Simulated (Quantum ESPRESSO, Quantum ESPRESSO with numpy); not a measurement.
# CaC2: hole mobility, acoustic against temperature, fitted and tested on a withheld row

System: CaC2, 1 Ca and 2 C in the cell, space group Immm. Cell as run: a = 4.034, b = 4.034, c = 4.034 Å, angles 124.9, 106.2, 98.6°, 3 atoms. From the study “CaC2: polar coupling, polarons and model mobilities”.

Method: DFT PBEsol, scalar-relativistic, plane waves, PseudoDojo stringent norm-conserving pseudopotentials (Quantum ESPRESSO 7.5). Settings shared by all rows: cutoff 82 Ry, fixed occupations. The relaxation-time mobilities include in-scattering, computed again from the inputs after a first pass without it. The continuum model cannot tell whether a carrier traps itself on a few atoms, as holes do in many halides and oxides. Two models stand side by side: the polaron model dresses the carrier and counts polar modes alone, while the relaxation-time model keeps the bare mass and adds acoustic and impurity scattering, so their mobilities need not agree. Hellwarth's formula also reads low where kT is well under the phonon energy, by about 3kT/2ħω. These are closed-form models on parabolic, isotropic bands, good for trends.

Models at n = N_ionised = 1e16 cm^-3; no intervalley or optical deformation scattering.

Computed values, one withheld:

```tsv
temperature (K)	hole mobility, acoustic (cm²/Vs)
100	1460
150	793
200	515
300	?
400	182
500	130
700	79
```

Fit the rows given and predict the hole mobility, acoustic at temperature = 300 K.

**Law.** Phonon-limited mobilities often follow a power of the temperature over a limited range, a straight line of ln μ against ln T. Only rows from 200 K up are used. In symbols, ln μ = c0 + c1 ln T, with hole mobility, acoustic in cm²/Vs.

**Fit.** Least squares on 4 rows: the means are 6.01388 for ln T and 5.17127 for ln μ; the sums about the means are Sxx = 0.841449 and Sxy = -1.26025. So c1 = Sxy/Sxx = -1.4977 and c0 = 5.17127 − c1 × 6.01388 = 14.178.

```tsv
temperature (K)	ln T	ln μ	computed	fit	computed − fit
200	5.2983	6.2442	515	514.3	0.7
400	5.9915	5.2040	182	182.1	-0.1
500	6.2146	4.8675	130	130.4	-0.4
700	6.5511	4.3694	79	78.8	0.2
```

The exponent is c1 = -1.5, so μ goes as T^-1.5 over this range. This recovers the T^(−3/2) law that the deformation-potential formula has built in.

**Prediction.** At temperature = 300 K, ln T = 5.7038, the fit gives ln μ = 5.6354, so the law predicts 280.2 cm²/Vs. The computed value is 280 cm²/Vs, within one unit of its last digit of the prediction. The row lies between fitted rows, so this is an interpolation.

Measured cost of this study's runs, whether or not they are used above (PBEsol, CaC2, 3 atoms, cutoff 82 Ry), on shared hosts:

| program | run | k-mesh | dense mesh | hardware | runs | wall time |
| --- | --- | --- | --- | --- | --- | --- |
| Quantum ESPRESSO's pw.x | SCF | 6×6×6 | – | 4 MPI ranks of Arm Neoverse V1 | 1 | 15 s |
| Quantum ESPRESSO's pw.x | cell relaxation | 8×8×8 | – | 4 MPI ranks of Arm Neoverse V1 | 1 | 4.6 min |
| Quantum ESPRESSO's pw.x | SCF | 8×8×8 | – | 4 MPI ranks of Arm Neoverse V1 | 1 | 32 s |
| Quantum ESPRESSO's pw.x | states at fixed density | 12×12×12 | 12×12×12 | 4 MPI ranks of Arm Neoverse V1 | 1 | 79 s |
| Quantum ESPRESSO's pw.x | bands at fixed density | – | – | 4 MPI ranks of Arm Neoverse V1 | 12 | 2 to 52 s each |
| Quantum ESPRESSO's pw.x | relaxation of atoms | 6×6×6 | – | 4 MPI ranks of Arm Neoverse V1 | 8 | 29 to 46 s each |
| Quantum ESPRESSO's ph.x | phonons by linear response | 8×8×8 | – | 4 MPI ranks of Arm Neoverse V1 | 1 | 11 min |
| Quantum ESPRESSO's dynmat.x | zone-centre modes, IR and Raman | 8×8×8 | – | 1 thread of Arm Neoverse V1 | 3 | 0.45 to 0.46 s each |

Each time is that of one step. Some steps read the files of earlier runs, which need not all be listed here.

[Launcher and loader lines and one remark on files are left out of these logs.]

[Logs are printed without paths, hosts, clocks, repeated set-up lines and the standing remarks that a program may print on its own settings, such as how far it seeks lower states.]

[Hosts, paths, dates, database ids (printed as entryN), source tags and the programs' standing remarks are cut or masked in the printed files.]
